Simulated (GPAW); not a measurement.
## VS2 monolayer: anisotropy with GPAW

One collinear state of VS2 monolayer is converged, and its anisotropy computed from it.

Main program and level: GPAW 26.7.0; PBE with U = 1.92 eV on V d; plane waves with GPAW's PAW setups, scalar-relativistic.

## 1. Starting point

The cell holds 3 atoms: 1 V and 2 S. Cell: a = 3.188 Å, b = 3.188 Å, c = 17.962 Å, α = 90.0°, β = 90.0°, γ = 120.0°. It derives from VS2. one layer cut from the bulk crystal, unrelaxed, 15 A of vacuum. Vacuum lies along c.

The settings of this session are not all sound (see the inputs), so it shows what such settings give, not the properties of the crystal.

## 2. The magnetic state

All later steps read the density of this run. A Hubbard U of customary size acts on the open shell; it was not fitted to this crystal.

Input file order1.py:

```python
import json
import numpy as np
from ase import Atoms
from ase.parallel import paropen, parprint
from gpaw import GPAW

atoms = Atoms(['V', 'S', 'S'],
    cell=[[3.187818, 0.0, 0.0],
         [-1.593909, 2.760731, 0.0],
         [0.0, 0.0, 17.961665]],
    scaled_positions=[[0.333333, 0.666667, 0.5],
         [0.666667, 0.333333, 0.582444],
         [0.666667, 0.333333, 0.417556]],
    pbc=True,
    magmoms=[2.0, 0.0, 0.0])
atoms.calc = GPAW(mode={'name': 'pw', 'ecut': 550},
    xc='PBE',
    kpts={'size': (4, 4, 1), 'gamma': True},
    occupations={'name': 'fermi-dirac', 'width': 0.02},
    convergence={'density': 0.0001, 'energy': 1e-05},
    maxiter=200,
    setups={'V': ':d,1.92'},
    txt='order1.txt')
e = atoms.get_potential_energy(force_consistent=True)
res = {'free_energy': e, 'energy_sigma0': atoms.get_potential_energy(), 'fermi_energy': atoms.calc.get_fermi_level()}
res['moments'] = atoms.get_magnetic_moments().tolist()
res['total'] = atoms.get_magnetic_moment()
parprint('site moments (muB):', np.round(res['moments'], 3))
parprint(f"total moment: {res['total']:.3f} muB")
parprint(f'free energy: {e:.6f} eV')
atoms.calc.write('order1.gpw')
with paropen('results.json', 'w') as f:
    json.dump(res, f)
```

Started as:

```console
> OMP_NUM_THREADS=1 python3 order1.py > order1.log
```

Output:

```text
site moments (muB): [ 1.041 -0.082 -0.082]
total moment: 1.000 muB
free energy: -17.393749 eV

--- order1.txt ---
Input parameters:
  mode=PW(ecut=550),
  convergence={'density': 0.0001, 'energy': 1e-05},
  kpts=MonkhorstPack(size=(4, 4, 1), gamma=True),
  maxiter=200,
  occupations=Occupations(name='fermi-dirac', width=0.02),
  setups={'V': ':d,1.92'},
  xc=XC(name='PBE')

Diagonalizing LCAO Hamiltonian
Converting LCAO to pw mode

           S

        V

           S

Atoms  # Å, Bohr magnetons
|   | symbol |         x |        y |         z |    initial magnetic moments |
|---|--------|-----------|----------|-----------|-----------------------------|
| 0 |      V | -0.000002 | 1.840488 |  8.980832 | ( 0.0000,  0.0000,  2.0000) |
| 1 |      S |  1.593911 | 0.920243 | 10.461664 | ( 0.0000,  0.0000,  0.0000) |
| 2 |      S |  1.593911 | 0.920243 |  7.500001 | ( 0.0000,  0.0000,  0.0000) |

Unit cell  # Å
| periodic |         x |        y |         z |   lengths |     angles |
|----------|-----------|----------|-----------|-----------|------------|
|      yes |  3.187818 | 0.000000 |  0.000000 |  3.187818 |  90.000000 |
|      yes | -1.593909 | 2.760731 |  0.000000 |  3.187818 |  90.000000 |
|      yes |  0.000000 | 0.000000 | 17.961665 | 17.961665 | 120.000003 |

Number of symmetries: 2

BZ-sampling:
  Number of BZ points: 16
  Number of IBZ points: 10

  Monkhorst-Pack size: [4, 4, 1]
  Monkhorst-Pack shift: [0.125, 0.125, 0.0]

Plane wave coefficients: 4664
Cutoff: 550.0 eV

Spin-components: 2 (collinear spins)
Bands:           21
Projectors:      16
Spin-degeneracy: 1
Datatype:        complex128

Parallelization:
  kpt:    1
  domain: 1
  band:   1

Density:
  Valence electrons: 25.0
  Components: 2
  Grid points: [18 18 98]
  Charge: 0.0  # |e|

Potential:
  Grid points: [18 18 98]

[... setups left out ...]
Reference energy: -47535.735357  # eV

eigensolver:
  PPCG
  Converge bands: occupied
  niter=2

density mixing:
  MSR1-Mixer
  Pratt-step length: 0.05
  Maximum mixing coefficient: 0.75
  Old densities: 10
  SVD Regularization: 0.005
  Good broyden scale: 1.0
  Trust region scale: 1.0
  Backstep threshold: 4.0
  History deletion threshold: 6.0
  Fourier metric: weight=20.0, sigma=0.015

occupation numbers:
  Fermi-Dirac:
    width: 0.0200  # eV

poisson solver:
  ecut: 4400.0  # eV

xc functional:
  name: PBE with 2 nearest neighbor stencil

convergence criteria:
- Maximum integral of absolute [dens]ity change: 0.0001 electrons / valence electron
- Maximum [total energy] change in last 3 cyles: 1e-05 eV / valence electron
- Maximum integral of absolute [eigenst]ate change: 4e-08 eV^2 / valence electron
maximum number of iterations: 200

SCF iterations
|iter     |      energy | eigst |  dens |  magmom |
|---------|-------------|-------|-------|---------|
|iter:   1|       0s |  -17.657604 | +0.37 |       |  +2.0017|
|iter:   2|       3s |  -17.579517 | -0.75 | -0.94 |  +1.9516|
|iter:   3|       6s |  -17.382573 | -1.19 | -0.98 |  +1.5493|
|iter:   4|       9s |  -17.364352 | -1.82 | -1.23 |  +1.2898|
|iter:   5|      12s |  -17.374334 | -2.27 | -1.51 |  +1.1845|
|iter:   6|      15s |  -17.387801 | -2.73 | -1.68 |  +0.9990|
|iter:   7|      18s |  -17.392212 | -3.27 | -2.25 |  +0.9880|
|iter:   8|      21s |  -17.393552 | -3.75 | -2.43 |  +0.9945|
|iter:   9|      24s |  -17.393731 | -4.24 | -2.88 |  +1.0007|
|iter:  10|      27s |  -17.393745c| -5.02 | -3.51 |  +1.0005|
|iter:  11|      30s |  -17.393748c| -5.50 | -3.91 |  +1.0000|
|iter:  12|      33s |  -17.393749c| -6.15 | -4.47c|  +1.0000|
|iter:  13|      36s |  -17.393749c| -6.54 | -4.83c|  +1.0000|
|iter:  14|      38s |  -17.393749c| -7.01 | -5.36c|  +1.0000|
|iter:  15|      40s |  -17.393749c| -7.36 | -5.99c|  +1.0000|
|iter:  16|      42s |  -17.393749c| -7.72c| -6.44c|  +1.0000|

Converged in 16 steps
Energy contributions relative to reference atoms: (reference = -47535.735357)

Energy contributions:
  Kinetic:          11.218984
  Coulomb:         -13.222077
  Zero:              0.299323
  External:          0.000000
  Xc:              -15.689978
  Entropy:          -0.000000
  Spinorbit:         0.000000
  ----------------------------
  Free energy:     -17.393749
  Extrapolated:    -17.393749

dipole moment: (1.393947, -0.804798, 0.000003)  # |e|*Ang

Total magnetic moment: (0.000000, 0.000000, 1.000000)

Local magnetic moments
|        x |        y |         z |
|----------|----------|-----------|
| 0.000000 | 0.000000 |  1.041462 |  # V    0
| 0.000000 | 0.000000 | -0.081937 |  # S    1
| 0.000000 | 0.000000 | -0.081937 |  # S    2

Fermi level: -1.798
Eigenvalues  # (at kpt = [0.000, 0.000, 0.000])
| band index |      eig [eV] | occ [0-1] |      eig [eV] | occ [0-1] |
|------------|---------------|-----------|---------------|-----------|
|          0 |       -67.068 |     1.000 |       -65.988 |     1.000 |
|        ... |               |           |               |           |
|          5 |       -14.636 |     1.000 |       -14.736 |     1.000 |
|          6 |        -7.259 |     1.000 |        -6.920 |     1.000 |
|          7 |        -4.212 |     1.000 |        -3.453 |     1.000 |
|          8 |        -4.211 |     1.000 |        -3.452 |     1.000 |
|          9 |        -3.304 |     1.000 |        -3.355 |     1.000 |
|         10 |        -3.079 |     1.000 |        -2.698 |     1.000 |
|         11 |        -3.078 |     1.000 |        -2.698 |     1.000 |
|         12 |        -2.126 |     1.000 |        -0.198 |     0.000 |
|         13 |         0.571 |     0.000 |         0.824 |     0.000 |
|         14 |         0.571 |     0.000 |         0.824 |     0.000 |
|         15 |         0.692 |     0.000 |         1.344 |     0.000 |
|         16 |         0.693 |     0.000 |         1.345 |     0.000 |
|         17 |         3.428 |     0.000 |         3.541 |     0.000 |
|         18 |         3.846 |     0.000 |         3.857 |     0.000 |
|         19 |         4.443 |     0.000 |         4.614 |     0.000 |
|         20 |         4.938 |     0.000 |         5.235 |     0.000 |

Gap: 0.679 eV
Transition (v -> c):
  (s=0, k=0, n=12, [0.00, 0.00, 0.00]) -> (s=1, k=2, n=12, [0.00, 0.50, 0.00])
Direct/indirect transitions are different
Direct gap: 1.381 eV
Transition at: (s=0->1, k=2, n=12, [0.00, 0.50, 0.00])
```

Run time: 48 s. Hardware: 1 MPI rank of Arm Neoverse V2, shared host; peak memory 0.24 GiB.

Spin moment in the augmentation sphere by atom:

```
atom  spin moment in the augmentation sphere (μB)
  V1                                         1.04
  S2                                        -0.08
  S3                                        -0.08
```

Numbers from this step:

```yaml
magnetization: 1 μB
final_state: ferromagnetic
```

After 16 cycles the largest moment stands at 1.04 μB.

## 3. More states at fixed density

The steps that follow sum over empty states, which the ground-state run does not converge; 23 states a spin are converged here at the frozen density and written with their wave functions.

It starts from the saved density of the lowest of the states tried.

Input file nscf.py:

```python
from gpaw import GPAW

calc = GPAW('order1.gpw').fixed_density(
    kpts={'size': (6, 6, 1), 'gamma': True},
    nbands=27,
    convergence={'bands': 23, 'eigenstates': 1e-9},
    parallel={'domain': 1},
    txt='nscf.txt')
calc.write('nscf.gpw', mode='all')
```

Started as:

```console
> OMP_NUM_THREADS=1 python3 nscf.py > nscf.log
```

Output:

```text
Input parameters:
  mode=PW(ecut=550),
  convergence={'bands': 23, 'eigenstates': 1e-09},
  gpts=array([18, 18, 98]),
  kpts=MonkhorstPack(size=(6, 6, 1), gamma=True),
  maxiter=200,
  nbands=27,
  occupations=Occupations(name='fermi-dirac', width=0.02),
  parallel={'domain': 1},
  setups={'V': ':d,1.92'},
  xc=XC(name='PBE')
```

Wall time 2 min (1 MPI rank); peak memory 0.32 GiB.

## 4. Energy against the direction of the moments

Spin–orbit coupling is added in the basis of the saved states for each direction of the moments. The change in the band energy is the anisotropy energy, with no new self-consistent run.

Input file anisotropy.py:

```python
import json
import numpy as np
from ase.parallel import paropen, parprint
from gpaw import GPAW
from gpaw.spinorbit import soc_eigenstates

calc = GPAW('nscf.gpw')
angles = [[0.0, 0.0], [90.0, 0.0], [90.0, 90.0]]  # theta, phi in degrees
res = {'rows': []}
for scale in [1.0]:
    e0 = None
    for theta, phi in angles:
        soc = soc_eigenstates(calc, n2=23, scale=scale, theta=theta, phi=phi)
        e = soc.calculate_band_energy()
        e0 = e if e0 is None else e0
        orbital = soc.get_orbital_magnetic_moments()
        res['rows'].append([scale, theta, phi, 1000 * (e - e0), orbital.tolist()])
        parprint(f'scale {scale} theta {theta:6.1f} phi {phi:6.1f}  dE = {1000 * (e - e0):9.4f} meV  |L| =', np.round(np.linalg.norm(orbital, axis=1), 4))
with paropen('results.json', 'w') as f:
    json.dump(res, f)
```

Started as:

```console
> OMP_NUM_THREADS=1 python3 anisotropy.py > anisotropy.log
```

Output:

```text
scale 1.0 theta    0.0 phi    0.0  dE =    0.0000 meV  |L| = [0.0071 0.0004 0.0004]
scale 1.0 theta   90.0 phi    0.0  dE =   -0.1027 meV  |L| = [0.0057 0.0005 0.0005]
scale 1.0 theta   90.0 phi   90.0  dE =   -0.1027 meV  |L| = [0.0057 0.0005 0.0005]
```

It took 1.6 s on 1 MPI rank; peak memory 0.16 GiB.

Theta from the Cartesian z axis, phi from x; spin up lies along the direction. Anisotropy, by row:

```
spin-orbit scale  theta (degrees)  phi (degrees)  band energy less that along z (meV a cell)  orbital moment of atom 1 along the direction (μB)  sum of orbital moments along the direction (μB a cell)
               1                0              0                                           0                                          -0.007135                                               -0.007935
               1               90              0                                     -0.1027                                          -0.005652                                               -0.006608
               1               90             90                                     -0.1027                                          -0.005654                                               -0.006613
```

## 5. What came out

```json
{"state": "ferromagnetic", "largest site moment": "1.04 μB", "spread of the directions' energies": "0.103 meV a cell", "easiest direction tried": "the plane normal to z"}
```

What this shows: About the ferromagnetic state the directions differ by 0.103 meV a cell, with the plane normal to z easiest. The anisotropy comes from the force theorem at a frozen potential; it needs a check on a finer mesh, and shape anisotropy is not in it. Under a U a part-filled d shell can order its orbitals; no such lower state was searched for, and the cell's symmetry can forbid it.

[Logs and program files are shortened in this print: banners, set-up blocks, solver, clock and traceback lines can be left out without a mark of their own.]

[Logs are printed without paths, hosts, clocks, repeated set-up lines and the standing remarks that a program may print on its own settings, such as how far it seeks lower states.]

[Hosts, paths, dates, database ids (printed as entryN), source tags and the programs' standing remarks are cut or masked in the printed files.]

[Where a cell is said to come from a database of computed structures, the database is the Materials Project.]
